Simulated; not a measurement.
# Ba2EuN2 (model structure) sheet: optical absorption, part 2 of 2

A sheet has no bulk dielectric constant, so the results for Ba2EuN2 (model structure) are given per area. The cell was made here by substitution or stacking, whether or not such a phase is known.

DFT, PBE+U, plane-wave PAW, default files, scalar-relativistic, independent-particle optical response without local fields.

So far: Starting point; Relaxation.

## Step 3: Ground state and bands

First the ground state: is it a metal or has it a gap?

This step: DFT, PBE+U, plane-wave PAW, default files, scalar-relativistic, ground state.

The cell differs from the one that the last finished run ended in (c 35.622 → 20.900 Å).

File input.yaml:

```yaml
crystal:
  lattice:
    - [3.8698056301, 5.7e-09, 0.0]
    - [-1.93490282, 3.3513499805, 0.0]
    - [0.0, 0.0, 20.9]
  atoms:
    - { symbol: Eu, position: [0.6666666667, 0.3333333333, 0.5], spin: 7.0 }
    - { symbol: Ba, position: [0.0, 0.0, 0.3587837205] }
    - { symbol: Ba, position: [0.3333333333, 0.6666666667, 0.6412162795] }
    - { symbol: "N", position: [0.0, 0.0, 0.5787778888] }
    - { symbol: "N", position: [0.3333333333, 0.6666666667, 0.4212221112] }
magnetization:
  spin_polarized: true
kpoints:
  mp_grid: { grid: [8, 8, 1] }
  band_path:
    path:
      - [0.0, 0.0, 0.0]
      - [0.5, 0.0, 0.0]
      - [0.33333333, 0.33333333, 0.0]
      - [0.0, 0.0, 0.0]
    npoints: 20
scf:
  occupations: { method: fermi_dirac, width: 0.05 }
  n_extra_bands: 9
hamiltonian:
  xc: pbe
  pseudopotentials: { kind: paw }
  hubbard: [{ species: Eu, l: f, u_eff: 6 }]
output:
  forces: true
  stress: true
  populations: true
  write_bands: true
```

Started as:

```sh
dft run input.yaml --threads 4 --pin off --max-ram 8192MiB --backend cpu --events-out ev --progress --plain --runs-dir out
```

Numbers of over 12 decimals in the logs are rounded to 6 here.

Log:

```text
[...]
Crystal: 5 atoms, lattice volume = 271.054 Å³
Basis set: ecut = 420 eV, 5337 PW (Γ), exchange–correlation on 54×54×288 points (8 copies of the dense FFT grid, shifted against one another)
Bands: 37, of which v1, the nominal top of the filled ones, is band 24 counted from 1 (23 counted from 0)
Symmetry: 12 space group operations
[...]
k-points: 10 of 64
[...]
SCF iter   1: F=—  HF=-21444.413154 eV  |F-HF|=—  |Δ(HF+E_count)|=         —  Δρ=4.68e-2 (↑4.68e-2 ↓4.51e-2)  dr2=4.74e1  dr2_m=4.60e-1  M=7.000 μB ∫|m|=7.071 μB  β_m=0.30  ethr=3.10e-3  ⟨swp⟩=10.7  Hψ=5022  notcnv=0  defer=8
[...]
SCF iter  21: F=—  HF=-21434.857068 eV  |F-HF|=—  |Δ(HF+E_count)|=   5.15e-3  Δρ=2.97e-4 (↑2.97e-4 ↓1.64e-5)  dr2=3.82e-4  dr2_m=5.46e-5  M=6.542 μB ∫|m|=6.916 μB  β_m=0.81  ethr=2.52e-7  ⟨swp⟩=4.7  Hψ=1917  notcnv=0  defer=3  recentre
Bands: 33, of which v1, the nominal top of the filled ones, is band 24 counted from 1 (23 counted from 0)
[...]
SCF iter   1: F=—  HF=-21435.560975 eV  |F-HF|=—  |Δ(HF+E_count)|=         —  Δρ=2.00e-3 (↑2.00e-3 ↓1.63e-4)  dr2=3.44e-2  dr2_m=2.53e-3  M=6.872 μB ∫|m|=7.336 μB  ethr=2.13e-6  ⟨swp⟩=14.4  Hψ=6119  notcnv=0  defer=13
iteration 1: the SCF starts in the orbital order of the open f shells that the search before it chose, by its bands or by converging an SCF in each of two, with that order's moments; no other order was found more than 0.2 meV higher (one found slightly lower counts as degenerate)
[...]
SCF iter   2: F=—  HF=-21435.829525 eV  |F-HF|=—  |Δ(HF+E_count)|=   2.69e-1  Δρ=9.42e-3 (↑9.42e-3 ↓2.99e-3)  dr2=2.33e0  dr2_m=4.03e-2  M=7.000 μB ∫|m|=7.353 μB  β_m=0.30  ethr=2.13e-6  ⟨swp⟩=5.8  Hψ=2764  notcnv=0
[...]
SCF iter  14: F=-21435.559488 eV  HF=-21435.559488 eV  |F-HF|=5.84e-9  |Δ(HF+E_count)|=   3.77e-8  Δρ=1.25e-6 (↑1.25e-6 ↓7.66e-7)  dr2=1.00e-8  dr2_m=7.26e-10  M=6.915 μB ∫|m|=7.373 μB  ethr=2.13e-10  ⟨swp⟩=4.0  Hψ=2372  notcnv=0
SCF 1 converged in 14 iterations: F = -21435.559488 eV  dr2 = 1.00e-8
[...]
NSCF: frozen V_eff on 61 k-points
SCF converged after 35 iterations (21 of them in the search for the orbital order of the open f shells)
Magnetization: 6.9152 μB (26.9576 up, 20.0424 down)
Absolute magnetization: 7.3739 μB (∫|ρ↑−ρ↓|, with the PAW one-centre terms)
[...]
Per-site moments (μB) at R_I (Å): [(6.754388, 1.144836), (0.00312427, 1.067309), (0.00312427, 1.067309), (-0.106053, 1.067309), (-0.106053, 1.067309)]
Free energy (F): -21435.559488 eV
[...]
Internal energy: -21435.539789 eV  (E = F + TS)
E sigma→0 (E₀):  -21435.549639 eV
Entropy (-TS):   -0.019699 eV (-3.940 meV/atom)
Fermi energy:    3.373125 eV
[...]
--- Forces (eV/Å), atoms counted from 1 ---
  atom   1  Eu    -0.00000000     0.00000000     0.00000000
  atom   2  Ba     0.00000000     0.00000000    -0.00003281
  atom   3  Ba    -0.00000000    -0.00000000     0.00003281
  atom   4  N     -0.00000000    -0.00000000    -0.00024960
  atom   5  N      0.00000000     0.00000000     0.00024960
  max |Σ_I F_I| component: 6.94e-18 eV/Å
--- Stress (GPa, compression-positive) ---
        0.000856       0.000000      -0.000000
       -0.000000       0.000856       0.000000
        0.000000       0.000000      -0.000231
  P = ⅓ Tr σ = 0.0005 GPa (0.005 kbar)
--- Band table (eV; the first three rows and the last of 20) ---
  k-point 0 ↑: bands = [... 20 lower, 2.2843, 2.4169, 2.4169, 2.5884, 2.8866, 3.0138, 3.2948, 3.3186, ... 5 higher]
  k-point 1 ↑: bands = [... 20 lower, 2.3065, 2.4318, 2.4347, 2.6110, 2.9412, 3.0658, 3.3160, 3.3905, ... 5 higher]
  k-point 2 ↑: bands = [... 20 lower, 2.3609, 2.4347, 2.4866, 2.6871, 2.8393, 2.9933, 3.3066, 3.9096, ... 5 higher]
  k-point 9 ↓: bands = [... 20 lower, 5.3809, 5.5091, 5.6329, 5.7840, 6.4817, 6.7579, 7.5562, 7.8626, ... 5 higher]
Occupation matrices written to <dir>
--- Löwdin populations: 5 sites ---
  site symbol       q [e]    m [muB]
     0     Eu     16.7440     7.0326
     1     Ba      8.3255     0.0312
     2     Ba      8.3255     0.0312
     3      N      6.2240    -0.1205
     4      N      6.2240    -0.1205
  spilling = 0.024614 (of n_electrons = 47.000000)
```

Run time: 29 s. Hardware: 4 threads of Arm Neoverse V2, shared host; peak memory 1.1 GiB; 1.7 min of CPU time.

Reading the cycles: dr2 is the Hartree energy of the density residual (eV), the measure of convergence; HF is the Harris–Foulkes estimate of the energy, which meets the free energy F at convergence.

Read-outs, printed or worked out from the files:

| Item | Value |
| --- | --- |
| free energy | -21435.5595 eV |
| Fermi energy | 3.373 eV |
| magnetization | 6.915 μB |
| absolute magnetization | 7.374 μB |
| site moments | 6.754, 0.003124, 0.003124, -0.1061, -0.1061 μB |
| electrons | 47 |
| symmetry operations | 12 |
| gap on the path | 0 eV |

There are states at the Fermi level within the smearing, so the occupations stay smeared and the carriers get a Drude term.

Both spins together. Electronic bands along the path, in eV, zero at the Fermi level; # counts the bands kept:

```
  point    #28    #29    #30    #31    #32    #33    #34    #35
      Γ  -0.79  -0.49  -0.36  -0.23  -0.08  -0.06  -0.06  -0.05
halfway  -0.69  -0.53  -0.38  -0.07   0.54   0.58   0.64   0.67
      M  -0.56  -0.55  -0.55   0.01   1.01   1.33   1.77   1.84
halfway  -0.69  -0.54  -0.49  -0.30   1.49   1.70   1.96   2.02
      K  -0.57  -0.57  -0.55  -0.55   2.08   2.08   2.15   2.16
halfway  -0.74  -0.44  -0.36  -0.35   0.75   0.86   0.88   0.94
      Γ  -0.79  -0.49  -0.36  -0.23  -0.08  -0.06  -0.06  -0.05
```

## Step 4: Spectrum

The spectrum is a sum over vertical transitions between filled and empty bands at the fixed density, so many empty bands are needed.

This step: DFT, PBE+U, plane-wave PAW, default files, scalar-relativistic, independent-particle optical response without local fields.

input.yaml, the sections that differ from step 3:

```yaml
kpoints:
  mp_grid: { grid: [10, 10, 1] }
scf:
  occupations: { method: fermi_dirac, width: 0.1 }
output:
  optics:
    e_range: [0, 15]
    de: 0.05
    sigma: 0.15
    drude_damping: 0.03
    nscf_kmesh: { grid: [15, 15, 1] }
    bands: { spectra_wanted_up_to: 15 }
# crystal, magnetization, hamiltonian: as in step 3
```

Log:

```text
[...]
Crystal: 5 atoms, lattice volume = 271.054 Å³
Basis set: ecut = 420 eV, 5337 PW (Γ)
Bands: 37, of which v1, the nominal top of the filled ones, is band 24 counted from 1 (23 counted from 0)
Symmetry: 12 space group operations
[...]
k-points: 14 of 100
[...]
SCF iter   1: F=—  HF=-21444.631533 eV  |F-HF|=—  |Δ(HF+E_count)|=         —  Δρ=4.67e-2 (↑4.67e-2 ↓4.51e-2)  dr2=4.74e1  dr2_m=4.56e-1  M=6.993 μB ∫|m|=7.065 μB  β_m=0.30  ethr=3.10e-3  ⟨swp⟩=11.1  Hψ=7007  notcnv=0  defer=31
[...]
SCF iter  18: F=-21435.586230 eV  HF=-21435.586230 eV  |F-HF|=3.64e-12  |Δ(HF+E_count)|=  1.46e-11  Δρ=1.08e-8 (↑5.63e-9 ↓1.08e-8)  dr2=1.57e-12  dr2_m=8.30e-14  M=6.856 μB ∫|m|=7.324 μB  ethr=1.00e-12  ⟨swp⟩=11.8  Hψ=4515  notcnv=0
SCF 1 converged in 18 iterations: F = -21435.586230 eV  dr2 = 1.57e-12
[...]
output.optics: what the bands over the 113 summed would add to eps1, eps2 and the energy-loss function is held between a lower and an upper bound (8 Lanczos steps). eps1, eps2 and their loss function (loss_summed_bands) are given on every row as the summed bands alone make them. Along an axis, on a row where the two bounds hold the loss function to about 1 % of the greater of itself and 0.5 % of |1/eps|, its cell (loss_completed) is given, with the completed eps1 and eps2 that it is formed of (a cell that is left empty reads nan in the table and null in the record). The two bounds hold it so along every axis on all 300 rows up to 15.000 eV. [rest of the remark cut]
SCF converged after 46 iterations (28 of them in the search for the orbital order of the open f shells)
Magnetization: 6.8564 μB (26.9282 up, 20.0718 down)
Absolute magnetization: 7.3247 μB (∫|ρ↑−ρ↓|, with the PAW one-centre terms)
[...]
Per-site moments (μB) at R_I (Å): [(6.748538, 1.144836), (0.00199849, 1.067309), (0.00199849, 1.067309), (-0.107801, 1.067309), (-0.107801, 1.067309)]
Free energy (F): -21435.586230 eV
[...]
Internal energy: -21435.518823 eV  (E = F + TS)
E sigma→0 (E₀):  -21435.552527 eV
Entropy (-TS):   -0.067406 eV (-13.481 meV/atom)
Fermi energy:    3.336556 eV
[...]
--- Band table (eV; the first three rows and the last of 28) ---
  k-point 0 ↑: bands = [... 20 lower, 2.1753, 2.3065, 2.3065, 2.4777, 2.8250, 3.0205, 3.2364, 3.2364, ... 9 higher]
  k-point 1 ↑: bands = [... 20 lower, 2.1896, 2.3182, 2.3195, 2.4940, 2.8925, 2.9721, 3.2356, 3.3381, ... 9 higher]
  k-point 2 ↑: bands = [... 20 lower, 2.2265, 2.3286, 2.3546, 2.5598, 2.7970, 2.9851, 3.2274, 3.6663, ... 9 higher]
  k-point 13 ↓: bands = [... 20 lower, 5.4040, 5.4199, 5.5736, 5.7326, 6.4929, 6.7332, 7.3777, 7.6802, ... 9 higher]
Occupation matrices written to <dir>
```

Run time: 9.5 min. Hardware: 4 threads; peak memory 3.7 GiB.

Read-outs, printed or worked out from the files:

* magnetization: 6.856 μB
* absolute magnetization: 7.325 μB
* site moments: 6.749, 0.001998, 0.001998, -0.1078, -0.1078 μB
* strongest absorbance peak: 3.243 eV
* peak absorbance: 17.61 %
* bands summed: 113
* spectra valid up to: 19.58 eV
* program's estimate of the k-sum error in Im epsilon: 0.03 %
* electrons in the f-sum: 35.35

The absorbance of the free sheet, E ∥ x or y has structure finer than the step of the table below, so its rows give means over 0.5 eV, whole bins alone (the curve runs from 0.3 to 15 eV). Peaks (eV: height): 3.25: 17.6, 7.25: 11.8, 9.05: 11.0, 12.55: 8.73, 14.70: 15.0.

The absorbance of the free sheet, E ∥ x or y by photon energy; means over each step:

photon energy (eV), absorbance of the free sheet, E ∥ x or y (%) and a bar from the least value:
```
      1.0        3.0 
      1.5        4.4 ###
      2.0        6.7 #########
      2.5        9.5 ###############
      3.0       15.9 ##############################
      3.5       15.6 #############################
      4.0       10.5 #################
      4.5        7.2 ##########
      5.0        8.0 ############
      5.5        9.5 ###############
      6.0       10.0 ################
      6.5        9.0 ##############
      7.0       10.4 #################
      7.5       10.9 ##################
      8.0        9.8 ################
      8.5        9.2 ##############
      9.0       10.6 ##################
      9.5        7.6 ###########
     10.0        5.1 #####
     10.5        5.8 ######
     11.0        4.2 ###
     11.5        3.9 ##
     12.0        5.1 #####
     12.5        7.9 ###########
     13.0        6.3 ########
     13.5        6.3 ########
     14.0       10.5 #################
     14.5       14.6 ###########################
```

Im polarisability per area, E ∥ x or y against photon energy; read off at these points:

photon energy (eV), Im polarisability per area, E ∥ x or y (Å) and a bar:
```
     0.50        6.0 ################
     1.00        5.0 #############
     1.10        5.5 ###############
     1.50        4.7 ############
     2.00        5.7 ################
     2.50        6.0 ################
     3.00        9.7 ############################
     3.20       10.5 ##############################
     3.50        8.4 ########################
     4.00        4.5 ############
     4.50        2.7 ######
     5.00        2.7 ######
     5.50        2.9 #######
     6.00        3.0 #######
     6.50        2.4 ######
     7.00        2.6 ######
     7.50        2.5 ######
     8.00        2.1 #####
     8.50        1.8 ####
     9.00        2.2 #####
     9.50        1.3 ##
    10.00        0.8 #
    10.50        1.0 #
    11.00        0.6 
    11.50        0.5 
    12.00        0.7 
    12.50        1.2 ##
    13.00        0.8 #
    13.50        0.8 #
    14.00        1.3 ##
    14.50        1.9 ####
    14.70        1.9 ####
    15.00        1.3 ##
```

Re polarisability per area, E ∥ x or y against photon energy:

photon energy (eV), Re polarisability per area, E ∥ x or y (Å) and a bar from the least value:
```
      0.5       0.86 ###########
      1.0       6.57 ##############################
      1.5       6.24 #############################
      2.0       5.59 ###########################
      2.5       6.61 ##############################
      3.0       3.38 ###################
      3.5      -1.66 ###
      4.0      -2.62 
      4.5      -0.92 ######
      5.0       0.26 #########
      5.5       0.12 #########
      6.0      -0.35 #######
      6.5      -0.28 ########
      7.0       0.16 #########
      7.5      -0.62 ######
      8.0      -0.62 ######
      8.5      -0.63 ######
      9.0      -0.72 ######
      9.5      -1.15 #####
     10.0      -0.64 ######
     10.5      -0.51 #######
     11.0      -0.40 #######
     11.5       0.00 ########
     12.0       0.32 ##########
     12.5       0.26 #########
     13.0       0.18 #########
     13.5       0.51 ##########
     14.0       0.85 ###########
     14.5       0.25 #########
     15.0      -0.42 #######
```

## Step 5: Summary of results

```json
{"gap on the path": "0 eV", "strongest absorbance peak": "3.24 eV", "peak absorbance": "17.6 %"}
```

At this level (PBE+U, independent particles) the Ba2EuN2 sheet is metallic or nearly so and absorbs 7.4 % of green light at normal incidence. In the base run the highest peak of the absorbance, the carriers’ rise at the lowest energies apart, is 17.6 % of normally incident light, at 3.24 eV (E ∥ x, up to 15 eV). In the base run ε includes the program's bounded estimate of what the bands above those summed add. The carriers' damping of 0.03 eV is typed, not computed; it shapes the response at the lowest energies. Spin-orbit coupling is left out although heavy atoms are present. The magnetic state comes from one start and need not be the lowest. In the base run the cell is 20.9 Å high, and the in-plane polarisability is (ε − 1) times that height over 4π; a run in another cell uses its own height. The Fermi-Dirac width of 0.1 eV acts as an electron temperature of 1200 K in the carriers' term.

[Logs are printed without paths, hosts, clocks, repeated set-up lines and the standing remarks that a program may print on its own settings, such as how far it seeks lower states.]

[Hosts, paths, dates, database ids (printed as entryN), source tags and the programs' standing remarks are cut or masked in the printed files.]
